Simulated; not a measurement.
# Formation energy and levels of the vacancy V_O (site 1) in B2O3 (Cmc2_1), part 2 of 2

Charge states of V_O (site 1) in B2O3 (Cmc2_1), set against the band edges. Model: a cell of 40 host atoms with 1 O taken out.

Place-levels on HSE06 runs: charge-transition levels and formation energies with image-charge correction and potential alignment at the atomic sites.

So far. Step 10 (Placing the levels, PBEsol, a 3×3×3 Γ-centred mesh): Under PBEsol the gap is 8.42 eV, (+2/+1) 3.02, (+1/0) 1.95 eV; the steps are inverted, so the lowest state changes at (+2/0) 2.49 eV. Step 11 (place-levels, HSE06): Under HSE06 the gap is 10.61 eV, (+2/+1) 4.33, (+1/0) 3.19 eV; the steps are inverted, so the lowest state changes at (+2/0) 3.76 eV; the stage before (PBEsol, at other k-points) gave a gap of 8.42 eV and levels within 1.31 eV of these.

## Step 11: place-levels, HSE06 (continued)

Levels between the charges placed, in eV above the valence top:

```
       gap (eV)  (+2/+1)  (+1/0)
HSE06     10.61     4.33    3.19
```

Corrections by state:

```
charge  moment (μB)  image terms and alignment (eV)  band filling (eV)                               ε used  over the lowest of its charge, as the program ranks them, band filling apart (eV)
    +2          0.0                           0.912                  -  principal values (6.24, 6.26, 6.32)                                                                              0.000
    +1          1.0                           0.107                  -  principal values (6.24, 6.26, 6.32)                                                                              0.000
     0          0.0                           0.000                  -                                    -                                                                              0.000
```

From the program's caveats on the states, each cut to its opening words:

- charge +2, +1 (1 μB): how wide its charge is, is not read beside other atoms or cores, and a band state would take no correction
- charge +2, +1 (1 μB), 0: its only k-point is the zone centre, where a defect's energies can be off by tenths of an eV or more
- charge +2: its alignment with the host at atomic sites is doubtful: the mean over the far sites moves by +0.0947 eV from their farther parts to their nearer, more than [...]
- charge +2: the far atoms show a dipole or second moment of the defect's charge, for which the correction takes or leaves out 0.136 eV: further moments aren't read, and [...]
- charge +2: its sublattices stand up to 0.0375 Å off the host's, which by the two runs' forces adds about -0.02 eV to its energy against the host's, and moves the band [...]
- charge +2: its displacements don't fall off away from the defect: farther atoms stand 0.056 Å off the host's places
- charge +1 (1 μB): the far atoms show a dipole or second moment of the defect's charge, for which the correction takes or leaves out 0.058 eV: further moments aren't read, and [...]
- charge +1 (1 μB): its sublattices stand up to 0.0370 Å off the host's, which by the two runs' forces adds about -0.02 eV to its energy against the host's, and moves the band [...]
- charge +1 (1 μB): its displacements don't fall off away from the defect: farther atoms stand 0.03 Å off the host's places
- charge +1 (1 μB): flagged: stability check not made
- charge 0: its sublattices stand up to 0.0787 Å off the host's, which by the two runs' forces adds about -0.05 eV to its energy against the host's, and moves the band [...]
- charge 0: its displacements don't fall off away from the defect: farther atoms stand 0.055 Å off the host's places

Chemical potentials of the elements' reference phases, run alike. Formation energies (elemental references), with the Fermi level at the valence top and at the conduction bottom (gap 10.61 eV):

```
charge  at valence top (eV)  at conduction bottom (eV)  correction included (eV)
    +2                -1.31                      19.91                      0.91
    +1                 3.02                      13.63                      0.11
     0                 6.21                       6.21                      0.00
```

```json
{"Fermi level (eV)": "0.00", "lowest formation energy (eV)": "-1.31"}
{"Fermi level (eV)": "0.96", "lowest formation energy (eV)": "0.62"}
{"Fermi level (eV)": "1.93", "lowest formation energy (eV)": "2.55"}
{"Fermi level (eV)": "2.89", "lowest formation energy (eV)": "4.47"}
{"Fermi level (eV)": "3.85", "lowest formation energy (eV)": "6.21"}
{"Fermi level (eV)": "4.82", "lowest formation energy (eV)": "6.21"}
{"Fermi level (eV)": "5.79", "lowest formation energy (eV)": "6.21"}
{"Fermi level (eV)": "6.75", "lowest formation energy (eV)": "6.21"}
{"Fermi level (eV)": "7.72", "lowest formation energy (eV)": "6.21"}
{"Fermi level (eV)": "8.68", "lowest formation energy (eV)": "6.21"}
{"Fermi level (eV)": "9.64", "lowest formation energy (eV)": "6.21"}
{"Fermi level (eV)": "10.61", "lowest formation energy (eV)": "6.21"}
```

## Step 12: Another choice

The levels are placed again with one choice changed, to see how much they rest on it.

levels.hyb.try.yaml is levels.hyb.yaml with these lines changed:

```diff
+epsilon: 500.0
+static_epsilon: 500.0
```

Command:

```bash
$ dft place-levels levels.hyb.try.yaml -- --threads 4 --pin off --max-ram 9420MiB
```

The change: a very large dielectric constant, which removes the point-charge term and changes the alignment.

Levels in eV above the valence top; the changed ones are not the defect's:

```
           gap (eV)  (+2/+1)  (+1/0)
  changed     10.61     5.28    3.51
as set up     10.61     4.33    3.19
```

The largest shift is 0.95 eV.

## Step 13: The ladder

Levels between neighbouring charges, in eV above each run's own valence top:

```
                                               gap (eV)  (+2/+1)  (+1/0)  CPU time a state at this stage (restarts are quicker than cold starts)
      PBEsol, zone centre alone (relaxations)      8.41     2.89    1.84                                                                    30 s
                            PBEsol, (¼, ¼, ¼)      8.41     2.94    1.90                                                                    18 s
                   PBEsol, 2×2×2 shifted mesh      8.42     3.02    1.95                                                                    41 s
                 PBEsol, 2×2×2 Γ-centred mesh      8.42     3.02    1.95                                                                    35 s
                 PBEsol, 3×3×3 Γ-centred mesh      8.42     3.02    1.95                                                                 2.2 min
HSE06 on PBEsol structures, zone centre alone     10.61     4.33    3.19                                                                    87 s
```

## Step 14: Outcome

```
gap of the host                                                             : 10.61 eV (HSE06)
level (plus 2/plus 1)                                                       : 4.33 eV above the valence top, not a change between lowest states
level (plus 1/0)                                                            : 3.19 eV above the valence top, not a change between lowest states
level (plus 2/0)                                                            : 3.76 eV above the valence top
lowest of the charges placed, just above the valence top (0.02 eV)          : +2
lowest of the charges placed, just below the conduction bottom (0.02 eV)    : 0
lowest formation energy at mid-gap of the charges run, elemental references : 6.21 eV
```

**Reading.** Of the charges placed (0, +1 and +2), the lowest changes at 3.76 eV (+2/0) above the valence top, in a gap of 10.61 eV. (+2/0) passes over charge +1, which lies 0.57 eV above the two there; a lower structure or spin state of it, if missed, would change that. Charges above +2 and below 0 were not placed, so these runs say nothing of levels that involve them. States placed: +2 at 0 μB; +1 at 1 μB; 0 at 0 μB. Other spin states or structures, where not listed, weren't placed. Under PBEsol, the change of sampling (one point at (¼, ¼, ¼) against a 3×3×3 Γ-centred mesh) moves a level by 0.07 eV, which is the scale of doubt on levels at the coarser sampling. Under PBEsol, the change of sampling (one point at (¼, ¼, ¼) against a 2×2×2 Γ-centred mesh) moves a level by 0.07 eV, which is the scale of doubt on levels at the coarser sampling. Under PBEsol, the change of sampling (one point at (¼, ¼, ¼) against a 2×2×2 shifted mesh) moves a level by 0.07 eV, which is the scale of doubt on levels at the coarser sampling. Under PBEsol, the change of sampling (the zone centre alone against a 3×3×3 Γ-centred mesh) moves a level by 0.13 eV, which is the scale of doubt on levels at the coarser sampling. Under PBEsol, the change of sampling (the zone centre alone against a 2×2×2 Γ-centred mesh) moves a level by 0.13 eV, which is the scale of doubt on levels at the coarser sampling. Under PBEsol, the change of sampling (the zone centre alone against a 2×2×2 shifted mesh) moves a level by 0.13 eV, which is the scale of doubt on levels at the coarser sampling. Levels were also placed, and are left out here, under PBEsol at 1x1x1 Gamma-centred, since its corrections are too large to trust. The program doubts the alignment of potentials for at least one state, a sign that the cell is small. Limits: sampling at the zone centre alone can move energies of charged and open-shell states by tenths of an eV or more in cells of this size; the images are only 6.2 Å apart; where a gas molecule sets a chemical potential or the host's formation energy, its binding is uncorrected; the structures are those of PBEsol; force components of up to 0.22 eV/Å remain in a run at the final settings.

Measured cost of this study's runs, whether or not they are used above, all on 4 threads of Arm Neoverse V1, shared host:

| run | level | formula | atoms | charge | k-mesh | cutoff | runs | wall time |
| --- | --- | --- | --- | --- | --- | --- | --- | --- |
| SCF | PBEsol | B16O23 | 39 | 0 to +2 | 1×1×1 | 420 eV | 2 | 1.4 to 1.7 s each |
| SCF | PBEsol, spin-polarised | B16O23 | 39 | +1 | 1×1×1 | 420 eV | 1 | 3.6 s |
| SCF and bands | PBEsol | B2O3 | 20 | 0 | 1×1×2 to 3×3×6 | 420 eV | 5 | 95 s to 2.9 min each |
| relaxation of atoms | PBEsol | B16O23 | 39 | 0 to +2 | 1×1×1 | 420 eV | 2 | 5.4 to 7.9 s each |
| relaxation of atoms | PBEsol, spin-polarised | B16O23 | 39 | +1 | 1×1×1 | 420 eV | 1 | 12 s |
| relaxation of atoms and bands | PBEsol | B2O3 | 20 | 0 | 1×1×2 | 420 eV | 1 | 96 s |
| place-levels (post-processing) | PBEsol | B16O23 | 39 | 0 | – | – | 5 | 0.1 to 0.2 s each |
| SCF, from a saved state | PBEsol | B16O23 | 39 | 0 to +2 | 1×1×1 to 3×3×3 | 420 eV | 8 | 2.9 to 25 s each |
| SCF and fields at the nuclei, from a saved state | PBEsol, spin-polarised | B16O23 | 39 | +1 | 1×1×1 | 420 eV | 1 | 9.2 s |
| SCF, from a saved state | PBEsol, spin-polarised | B16O23 | 39 | +1 | 2×2×2 to 3×3×3 | 420 eV | 3 | 14 to 52 s each |
| SCF, from a saved state | HSE06 | B16O23 | 39 | 0 to +2 | 1×1×1 | 420 eV | 2 | 15 s each |
| SCF and fields at the nuclei, from a saved state | HSE06, spin-polarised | B16O23 | 39 | +1 | 1×1×1 | 420 eV | 1 | 43 s |
| SCF and bands | HSE06 | B2O3 | 20 | 0 | 1×1×2 | 420 eV | 1 | 20 min |
| place-levels (post-processing) | HSE06 | B16O23 | 39 | 0 | – | – | 1 | 0.2 s |
| place-levels (post-processing) (altered settings) | HSE06 | B16O23 | 39 | 0 | – | – | 1 | 0.19 s |

Each time is that of one step. Some steps read the files of earlier runs, which need not all be listed here.

[Logs are printed without paths, hosts, clocks, repeated set-up lines and the standing remarks that a program may print on its own settings, such as how far it seeks lower states.]

[Hosts, paths, dates, database ids (printed as entryN), source tags and the programs' standing remarks are cut or masked in the printed files.]

[Where a table of states has a column of steps, it counts the stored structures, which are thinned; the runs took as many ionic steps or more.]

[A defect's name tells the site on which it was built; relaxed atoms can leave that site.]

[For some hosts the program warned that the k-mesh of the response run may be too coarse for force constants and the static dielectric constant; such warnings are not shown here.]
